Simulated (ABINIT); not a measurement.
# Beyond one shot: HgS (P3_221), part 2 of 3

Wanted: G0W0 and self-consistent gaps of HgS (P3_221), with the cost of the cycles.

ABINIT 10.8.3; PBE and many-body steps on it, plane waves. Known limits of the many-body steps: not at the basis limit; no spin-orbit coupling; coarse k mesh.

So far. Step 5 (evGW0, cycle 1): Against G0W0 in ABINIT (3×3×2 mesh, 157 bands, screening to 103.4 eV, Godby-Needs plasmon pole), the gap moves by +0.265 eV. This first cycle still uses the starting levels; it takes the full correction, at all points of the mesh, and its linearised value is 2.734 eV. Step 6 (evGW0, cycle 2): Against the cycle before, the gap moves by −0.160 eV.

**7. evGW0, cycle 3**

Level of this step: evGW0 on PBE, plane waves, norm-conserving pseudopotentials (ABINIT).

Contents of run.abi:

```
acell 3*1.0 Angstrom
rprim 
  4.430708136521 0.000000000020 0.000000000000
  -2.215354068278 3.837105802972 0.000000000000
  0.000000000000 0.000000000000 9.745591000000
ntypat 2
znucl 80 16
natom 6
typat 1 1 1 2 2 2
xred 
  0.241550000000 0.000000000000 0.666666666667
  0.758450000000 0.758450000000 -0.000000000000
  0.000000000000 0.241550000000 0.333333333333
  0.543488000000 0.000000000000 0.166666666667
  0.456512000000 0.456512000000 0.500000000000
  0.000000000000 0.543488000000 0.833333333333
pp_dirpath "pseudos"
pseudos "Hg.upf, S.upf"
ecut 29
ngkpt 3 3 2
nshiftk 1
shiftk 0 0 0
kptopt 1
chksymbreak 0
istwfk *1
occopt 1
irdwfk 1
optdriver 4
nband 157
gwcalctyp 10
ecutsigx 29
symsigma 1
nkptgw 6
kptgw 
  0.0000000000 0.0000000000 0.0000000000
  0.3333333333 0.0000000000 0.0000000000
  0.3333333333 0.3333333333 0.0000000000
  0.0000000000 0.0000000000 0.5000000000
  0.3333333333 0.0000000000 0.5000000000
  0.3333333333 0.3333333333 0.5000000000
bdgw 
  16 51
  16 51
  16 51
  16 51
  16 51
  16 51
ecuteps 3.8
irdscr 1
ppmodel 1
irdqps 1
indata_prefix "in"
outdata_prefix "out"
tmpdata_prefix "tmp"
```

The run is started by

```console
$ OMP_NUM_THREADS=1 mpirun -n 4 abinit run.abi > log
```

The log of the run:

```text
.Version 10.8.3 of ABINIT. v10.8.2 released Aug 2026.

 Symmetries : space group P3_2 2 1 (#154); Bravais hP (primitive hexag.)
[... echo of the input left out ...]
== DATASET  1 ==================================================================
-   mpi_nproc: 4, omp_nthreads: 1 (-1 if OMP is not activated)

--- !DatasetInfo
iteration_state: {dtset: 1, }
dimensions: {natom: 6, nkpt: 6, mband: 157, nsppol: 1, nspinor: 1, nspden: 1, mpw: 8400, }
cutoff_energies: {ecut:  29.0, pawecutdg:  -1.0, }
[...]
.  kptgw no:  4; Maximum DeltaE = (   0.000   0.001) for band index: 28
.  kptgw no:  5; Maximum DeltaE = (   0.024   0.000) for band index:  7
.  kptgw no:  6; Maximum DeltaE = (   0.011  -0.000) for band index:  5

== END DATASET(S) ==============================================================
================================================================================

 -outvars: echo values of variables after computation  --------
           etotal      0.0000000000E+00
            nband         157
             nkpt           6
          spgroup         154
 [... the other variables as echoed above ...]

 Calculation completed.
```

Run time: 10 min. Hardware: 4 MPI ranks of Arm Neoverse V1, shared host; peak memory 3.4 GiB; 41 min of CPU time.

Numbers from this step:

* quasiparticle gap on the mesh: 2.858 eV
* gap of the density functional on the mesh: 1.682 eV
* k of the valence top: 0, 0, 0.5
* k of the conduction bottom: 0, 0, 0
* least direct quasiparticle gap on the computed points: 2.866 eV

Against the cycle before, the gap moves by +0.019 eV.

**8. evGW0, cycle 4**

run.abi is that of step 7.

The log of the run:

```text
.Version 10.8.3 of ABINIT. v10.8.2 released Aug 2026.

 Symmetries : space group P3_2 2 1 (#154); Bravais hP (primitive hexag.)
[... echo of the input left out ...]
== DATASET  1 ==================================================================
-   mpi_nproc: 4, omp_nthreads: 1 (-1 if OMP is not activated)

--- !DatasetInfo
iteration_state: {dtset: 1, }
dimensions: {natom: 6, nkpt: 6, mband: 157, nsppol: 1, nspinor: 1, nspden: 1, mpw: 8400, }
cutoff_energies: {ecut:  29.0, pawecutdg:  -1.0, }
[...]
.  kptgw no:  4; Maximum DeltaE = (  -0.000   0.001) for band index: 28
.  kptgw no:  5; Maximum DeltaE = (  -0.001  -0.001) for band index: 12
.  kptgw no:  6; Maximum DeltaE = (  -0.001  -0.000) for band index: 15

== END DATASET(S) ==============================================================
================================================================================

 -outvars: echo values of variables after computation  --------
           etotal      0.0000000000E+00
            nband         157
             nkpt           6
          spgroup         154
 [... the other variables as echoed above ...]

 Calculation completed.
```

The job ended after 10 min (4 MPI ranks; peak memory 3.4 GiB; 42 min of CPU time).

This step gave:

| Item | Value |
| --- | --- |
| quasiparticle gap on the mesh | 2.855 eV |
| gap of the density functional on the mesh | 1.682 eV |
| k of the valence top | 0, 0, 0.5 |
| k of the conduction bottom | 0, 0, 0 |
| least direct quasiparticle gap on the computed points | 2.863 eV |

Against the cycle before, the gap moves by −0.003 eV.

**9. Screening, 3×3×2 mesh, 157 bands, screening to 103.4 eV**

This step: RPA screening on PBE, plane waves, norm-conserving pseudopotentials.

run.abi, as its differences from that of step 8:

```diff
@@ -27,26 +27,13 @@
 irdwfk 1
-optdriver 4
+optdriver 3
 nband 157
+ecuteps 3.8
+inclvkb 2
+awtr 1
+symchi 1
 gwcalctyp 10
-ecutsigx 29
-symsigma 1
-nkptgw 6
-kptgw 
-  0.0000000000 0.0000000000 0.0000000000
-  0.3333333333 0.0000000000 0.0000000000
-  0.3333333333 0.3333333333 0.0000000000
-  0.0000000000 0.0000000000 0.5000000000
-  0.3333333333 0.0000000000 0.5000000000
-  0.3333333333 0.3333333333 0.5000000000
-bdgw 
-  16 51
-  16 51
-  16 51
-  16 51
-  16 51
-  16 51
-ecuteps 3.8
-irdscr 1
-ppmodel 1
-irdqps 1
+mbpt_sciss 1.248 eV
+nqptdm 1
+qptdm 
+  0 0 0
 indata_prefix "in"
```

The log of the run:

```text
.Version 10.8.3 of ABINIT. v10.8.2 released Aug 2026.

 Symmetries : space group P3_2 2 1 (#154); Bravais hP (primitive hexag.)
[... echo of the input left out ...]
== DATASET  1 ==================================================================
-   mpi_nproc: 4, omp_nthreads: 1 (-1 if OMP is not activated)

--- !DatasetInfo
iteration_state: {dtset: 1, }
dimensions: {natom: 6, nkpt: 6, mband: 157, nsppol: 1, nspinor: 1, nspden: 1, mpw: 8400, }
cutoff_energies: {ecut:  29.0, pawecutdg:  -1.0, }
electrons: {nelect:   7.80000000E+01, charge:   0.00000000E+00, occopt:   1.00000000E+00, tsmear:   1.00000000E-02, }

 SCREENING: Calculation of the susceptibility and dielectric matrices

 Based on a program developped by R.W. Godby, V. Olevano, G. Onida, and L. Reining.
 Incorporated in ABINIT by V. Olevano, G.-M. Rignanese, and M. Torrent.
.Using double precision arithmetic ; gwpc =  8

[... cell and pseudopotentials left out ...]
--------------------------------------------------------------------------------

 ==== K-mesh for the wavefunctions ====
 Number of points in the irreducible wedge :     6
[... list of points left out ...]
 Together with  6 symmetry operations and time-reversal symmetry
 yields    18 points in the full Brillouin Zone.

 ==== Q-mesh for the screening function ====
 Number of points in the irreducible wedge :     6
[... list of points left out ...]
 Together with  6 symmetry operations and time-reversal symmetry
 yields    18 points in the full Brillouin Zone.

 setmesh: FFT mesh size selected  =    27x   27x   72
          total number of points  =        52488

 vcoul_init : cutoff-mode = AUXILIARY_FUNCTION
 q-points for optical limit:   1
     1)      0.000010    0.000020    0.000030

 Dielectric matrix will be calculated only for some
 selected q points provided by the user through the input variables
 nqptdm and qptdm

- screening: taking advantage of time-reversal symmetry
- Maximum band index for partially occupied states nbvw = 39
- Remaining bands to be divided among processors   nbcw = 118
- Number of bands treated by each node ~29

 rdqps: reading QP wavefunctions of the previous step
        looking for file in_QPS
 file not found, 1st iteration initialized with KS eigenelements

 screening : performing a first self-consistency
 update of the energies in W by a scissor operator
 applying a scissor operator of [eV] :   1.248

 Number of electrons calculated from density =   78.0000; Expected =   78.0000
 average of density, n =  0.069761
 r_s =    1.5070
 omega_plasma =   25.4778 [eV]

 calculating chi0 at frequencies [eV] :
  1    0.000000E+00    0.000000E+00
  2    0.000000E+00    2.547781E+01

--------------------------------------------------------------------------------
  q-point number  1        q = ( 0.000000, 0.000000, 0.000000) [r.l.u.]
--------------------------------------------------------------------------------
[... chi0 elements left out ...]
 For q-point:  0.000010 0.000020 0.000030
  dielectric constant =   5.2799
  dielectric constant without local fields =   6.3586

  Average fulfillment of the sum rule on Im[epsilon] for q-point    1 :     60.83  [%]
[... wings left out ...]
== END DATASET(S) ==============================================================
================================================================================

 -outvars: echo values of variables after computation  --------
           etotal      0.0000000000E+00
            nband         157
             nkpt           6
          spgroup         154
 [... the other variables as echoed above ...]

 Calculation completed.
```

Elapsed: 72 s, on 4 MPI ranks; peak memory 2.2 GiB; 4.8 min of CPU time.

Numbers from this step:

```yaml
eps_infinity_with_local_fields_on_this_mesh_along_the_program_s_q_direction: 5.280
the_same_without_local_fields: 6.359
plasma_frequency: 25.48 eV
plane_waves_in_the_screening_matrix: 401
```

This screening uses the functional's bands under a rigid shift, the mean opening of the cycle before.

**10. Screening, 3×3×2 mesh, 157 bands, screening to 103.4 eV**

This step: RPA screening on PBE from quasiparticle energies, plane waves, norm-conserving pseudopotentials.

run.abi, as its differences from that of step 9:

```diff
@@ -33,7 +33,11 @@
 symchi 1
+irdqps 1
 gwcalctyp 10
-mbpt_sciss 1.248 eV
-nqptdm 1
+nqptdm 5
 qptdm 
-  0 0 0
+  0.3333333333 0.0000000000 0.0000000000
+  0.3333333333 0.3333333333 0.0000000000
+  0.0000000000 0.0000000000 0.5000000000
+  0.3333333333 0.0000000000 0.5000000000
+  0.3333333333 0.3333333333 0.5000000000
 indata_prefix "in"
```

Contents of mrgscr.stdin:

```
2
merged
q0_SCR
out_SCR
1
```

The run is started by

```console
$ OMP_NUM_THREADS=1 mpirun -n 4 abinit run.abi > log; mrgscr < mrgscr.stdin
```

The log of the run:

```text
.Version 10.8.3 of ABINIT. v10.8.2 released Aug 2026.

 Symmetries : space group P3_2 2 1 (#154); Bravais hP (primitive hexag.)
[... echo of the input left out ...]
== DATASET  1 ==================================================================
-   mpi_nproc: 4, omp_nthreads: 1 (-1 if OMP is not activated)

--- !DatasetInfo
iteration_state: {dtset: 1, }
dimensions: {natom: 6, nkpt: 6, mband: 157, nsppol: 1, nspinor: 1, nspden: 1, mpw: 8400, }
cutoff_energies: {ecut:  29.0, pawecutdg:  -1.0, }
[...]
q-point number  1        q = ( 0.333333, 0.000000, 0.000000) [r.l.u.]
--------------------------------------------------------------------------------
[... chi0 elements left out ...]
  Average fulfillment of the sum rule on Im[epsilon] for q-point    2 :     61.45  [%]

--------------------------------------------------------------------------------
  q-point number  2        q = ( 0.333333, 0.333333, 0.000000) [r.l.u.]
--------------------------------------------------------------------------------
[... chi0 elements left out ...]
  Average fulfillment of the sum rule on Im[epsilon] for q-point    3 :     57.98  [%]

 [... 3 further q-points ...]
```

It took 82 s on 4 MPI ranks; peak memory 1.8 GiB.

Numbers from this step:

* plasma frequency: 25.48 eV
* plane waves in the screening matrix: 401

This screening reads the quasiparticle levels of the cycle before.

**11. evGW, cycle 1**

This step: evGW on PBE, plane waves, norm-conserving pseudopotentials.

run.abi, as its differences from that of step 10:

```diff
@@ -27,12 +27,10 @@
 irdwfk 1
-optdriver 3
+optdriver 4
 nband 157
-ecuteps 3.8
-inclvkb 2
-awtr 1
-symchi 1
-irdqps 1
 gwcalctyp 10
-nqptdm 5
-qptdm 
+ecutsigx 29
+symsigma 1
+nkptgw 6
+kptgw 
+  0.0000000000 0.0000000000 0.0000000000
   0.3333333333 0.0000000000 0.0000000000
@@ -42,2 +40,13 @@
   0.3333333333 0.3333333333 0.5000000000
+bdgw 
+  16 51
+  16 51
+  16 51
+  16 51
+  16 51
+  16 51
+ecuteps 3.8
+irdscr 1
+ppmodel 1
+irdqps 1
 indata_prefix "in"
```

The run is started by

```console
$ OMP_NUM_THREADS=1 mpirun -n 4 abinit run.abi > log
```

The log of the run:

```text
.Version 10.8.3 of ABINIT. v10.8.2 released Aug 2026.

 Symmetries : space group P3_2 2 1 (#154); Bravais hP (primitive hexag.)
[... echo of the input left out ...]
== DATASET  1 ==================================================================
-   mpi_nproc: 4, omp_nthreads: 1 (-1 if OMP is not activated)

--- !DatasetInfo
iteration_state: {dtset: 1, }
dimensions: {natom: 6, nkpt: 6, mband: 157, nsppol: 1, nspinor: 1, nspden: 1, mpw: 8400, }
cutoff_energies: {ecut:  29.0, pawecutdg:  -1.0, }
[...]
.  kptgw no:  4; Maximum DeltaE = (  -0.114   0.000) for band index:  1
.  kptgw no:  5; Maximum DeltaE = (   0.125   0.000) for band index: 11
.  kptgw no:  6; Maximum DeltaE = (   0.099  -0.000) for band index:  7

== END DATASET(S) ==============================================================
================================================================================

 -outvars: echo values of variables after computation  --------
           etotal      0.0000000000E+00
            nband         157
             nkpt           6
          spgroup         154
 [... the other variables as echoed above ...]

 Calculation completed.
```

Wall time 10 min (4 MPI ranks); peak memory 3.4 GiB.

This step gave:

* quasiparticle gap on the mesh: 3.067 eV
* gap of the density functional on the mesh: 1.682 eV
* k of the valence top: 0, 0, 0.5
* k of the conduction bottom: 0, 0, 0
* least direct quasiparticle gap on the computed points: 3.075 eV

Against G0W0 in ABINIT (3×3×2 mesh, 157 bands, screening to 103.4 eV, Godby-Needs plasmon pole), the gap moves by +0.333 eV.

**12. Screening, 3×3×2 mesh, 157 bands, screening to 103.4 eV**

This step: RPA screening on PBE, plane waves, norm-conserving pseudopotentials.

run.abi, as its differences from that of step 11:

```diff
@@ -27,26 +27,13 @@
 irdwfk 1
-optdriver 4
+optdriver 3
 nband 157
+ecuteps 3.8
+inclvkb 2
+awtr 1
+symchi 1
 gwcalctyp 10
-ecutsigx 29
-symsigma 1
-nkptgw 6
-kptgw 
-  0.0000000000 0.0000000000 0.0000000000
-  0.3333333333 0.0000000000 0.0000000000
-  0.3333333333 0.3333333333 0.0000000000
-  0.0000000000 0.0000000000 0.5000000000
-  0.3333333333 0.0000000000 0.5000000000
-  0.3333333333 0.3333333333 0.5000000000
-bdgw 
-  16 51
-  16 51
-  16 51
-  16 51
-  16 51
-  16 51
-ecuteps 3.8
-irdscr 1
-ppmodel 1
-irdqps 1
+mbpt_sciss 1.478 eV
+nqptdm 1
+qptdm 
+  0 0 0
 indata_prefix "in"
```

The log of the run:

```text
.Version 10.8.3 of ABINIT. v10.8.2 released Aug 2026.

 Symmetries : space group P3_2 2 1 (#154); Bravais hP (primitive hexag.)
[... echo of the input left out ...]
== DATASET  1 ==================================================================
-   mpi_nproc: 4, omp_nthreads: 1 (-1 if OMP is not activated)

--- !DatasetInfo
iteration_state: {dtset: 1, }
dimensions: {natom: 6, nkpt: 6, mband: 157, nsppol: 1, nspinor: 1, nspden: 1, mpw: 8400, }
cutoff_energies: {ecut:  29.0, pawecutdg:  -1.0, }
[...]
[... chi0 elements left out ...]
 For q-point:  0.000010 0.000020 0.000030
  dielectric constant =   5.1363
  dielectric constant without local fields =   6.1661

  Average fulfillment of the sum rule on Im[epsilon] for q-point    1 :     61.54  [%]
[... wings left out ...]
== END DATASET(S) ==============================================================
================================================================================

 -outvars: echo values of variables after computation  --------
           etotal      0.0000000000E+00
            nband         157
             nkpt           6
          spgroup         154
 [... the other variables as echoed above ...]

 Calculation completed.
```

Elapsed: 72 s, on 4 MPI ranks; peak memory 2.2 GiB.

This step gave:

| Property | Result |
| --- | --- |
| ε∞ with local fields, on this mesh, along the program's q direction | 5.136 |
| the same without local fields | 6.166 |
| plasma frequency | 25.48 eV |
| plane waves in the screening matrix | 401 |

This screening uses the functional's bands under a rigid shift, the mean opening of the cycle before.

**13. Screening, 3×3×2 mesh, 157 bands, screening to 103.4 eV**

This step: RPA screening on PBE from quasiparticle energies, plane waves, norm-conserving pseudopotentials.

run.abi, as its differences from that of step 12:

```diff
@@ -33,7 +33,11 @@
 symchi 1
+irdqps 1
 gwcalctyp 10
-mbpt_sciss 1.478 eV
-nqptdm 1
+nqptdm 5
 qptdm 
-  0 0 0
+  0.3333333333 0.0000000000 0.0000000000
+  0.3333333333 0.3333333333 0.0000000000
+  0.0000000000 0.0000000000 0.5000000000
+  0.3333333333 0.0000000000 0.5000000000
+  0.3333333333 0.3333333333 0.5000000000
 indata_prefix "in"
```

mrgscr.stdin is that of step 10.

The run is started by

```console
$ OMP_NUM_THREADS=1 mpirun -n 4 abinit run.abi > log; mrgscr < mrgscr.stdin
```

The log of the run:

```text
.Version 10.8.3 of ABINIT. v10.8.2 released Aug 2026.

 Symmetries : space group P3_2 2 1 (#154); Bravais hP (primitive hexag.)
[... echo of the input left out ...]
== DATASET  1 ==================================================================
-   mpi_nproc: 4, omp_nthreads: 1 (-1 if OMP is not activated)

--- !DatasetInfo
iteration_state: {dtset: 1, }
dimensions: {natom: 6, nkpt: 6, mband: 157, nsppol: 1, nspinor: 1, nspden: 1, mpw: 8400, }
cutoff_energies: {ecut:  29.0, pawecutdg:  -1.0, }
[...]
q-point number  1        q = ( 0.333333, 0.000000, 0.000000) [r.l.u.]
--------------------------------------------------------------------------------
[... chi0 elements left out ...]
  Average fulfillment of the sum rule on Im[epsilon] for q-point    2 :     62.12  [%]

--------------------------------------------------------------------------------
  q-point number  2        q = ( 0.333333, 0.333333, 0.000000) [r.l.u.]
--------------------------------------------------------------------------------
[... chi0 elements left out ...]
  Average fulfillment of the sum rule on Im[epsilon] for q-point    3 :     58.52  [%]

 [... 3 further q-points ...]
```

The job ended after 80 s (4 MPI ranks; peak memory 1.8 GiB).

Numbers from this step:

| Quantity | Value |
| --- | --- |
| plasma frequency | 25.48 eV |
| plane waves in the screening matrix | 401 |

This screening reads the quasiparticle levels of the cycle before.

**14. evGW, cycle 2**

This step: evGW on PBE, plane waves, norm-conserving pseudopotentials.

run.abi, as its differences from that of step 13:

```diff
@@ -27,12 +27,10 @@
 irdwfk 1
-optdriver 3
+optdriver 4
 nband 157
-ecuteps 3.8
-inclvkb 2
-awtr 1
-symchi 1
-irdqps 1
 gwcalctyp 10
-nqptdm 5
-qptdm 
+ecutsigx 29
+symsigma 1
+nkptgw 6
+kptgw 
+  0.0000000000 0.0000000000 0.0000000000
   0.3333333333 0.0000000000 0.0000000000
@@ -42,2 +40,13 @@
   0.3333333333 0.3333333333 0.5000000000
+bdgw 
+  16 51
+  16 51
+  16 51
+  16 51
+  16 51
+  16 51
+ecuteps 3.8
+irdscr 1
+ppmodel 1
+irdqps 1
 indata_prefix "in"
```

The run is started by

```console
$ OMP_NUM_THREADS=1 mpirun -n 4 abinit run.abi > log
```

The log of the run:

```text
.Version 10.8.3 of ABINIT. v10.8.2 released Aug 2026.

 Symmetries : space group P3_2 2 1 (#154); Bravais hP (primitive hexag.)
[... echo of the input left out ...]
== DATASET  1 ==================================================================
-   mpi_nproc: 4, omp_nthreads: 1 (-1 if OMP is not activated)

--- !DatasetInfo
iteration_state: {dtset: 1, }
dimensions: {natom: 6, nkpt: 6, mband: 157, nsppol: 1, nspinor: 1, nspden: 1, mpw: 8400, }
cutoff_energies: {ecut:  29.0, pawecutdg:  -1.0, }
[...]
.  kptgw no:  4; Maximum DeltaE = (   0.006   0.000) for band index: 11
.  kptgw no:  5; Maximum DeltaE = (   0.011  -0.001) for band index: 14
.  kptgw no:  6; Maximum DeltaE = (   0.008  -0.000) for band index:  7

== END DATASET(S) ==============================================================
================================================================================

 -outvars: echo values of variables after computation  --------
           etotal      0.0000000000E+00
            nband         157
             nkpt           6
          spgroup         154
 [... the other variables as echoed above ...]

 Calculation completed.
```

It took 10 min on 4 MPI ranks; peak memory 3.4 GiB; 42 min of CPU time.

This step gave:

| Property | Result |
| --- | --- |
| quasiparticle gap on the mesh | 3.083 eV |
| gap of the density functional on the mesh | 1.682 eV |
| k of the valence top | 0, 0, 0.5 |
| k of the conduction bottom | 0, 0, 0 |
| least direct quasiparticle gap on the computed points | 3.091 eV |

Against the cycle before, the gap moves by +0.016 eV.

(Continued in part 3 of 3.)

[Paths, hosts, dates, memory and timing lines, banners, echoed tables and standing remarks are left out of the program output.]

[Logs are printed without paths, hosts, clocks, repeated set-up lines and the standing remarks that a program may print on its own settings, such as how far it seeks lower states.]

[Runs of the session that timed out or met a known fault of the program may be left out.]

[Hosts, paths, dates, database ids (printed as entryN), source tags and the programs' standing remarks are cut or masked in the printed files.]

[G0W0 gaps are taken among the corrected bands and points alone; a level outside them can change the order at an edge.]

[Where the unnamed code stands beside ABINIT at settings called matched, ABINIT's density can come from a denser mesh and the files from another edition; pairs whose starting gaps differed by over 0.03 eV were left out, so agreement reads better than it is.]
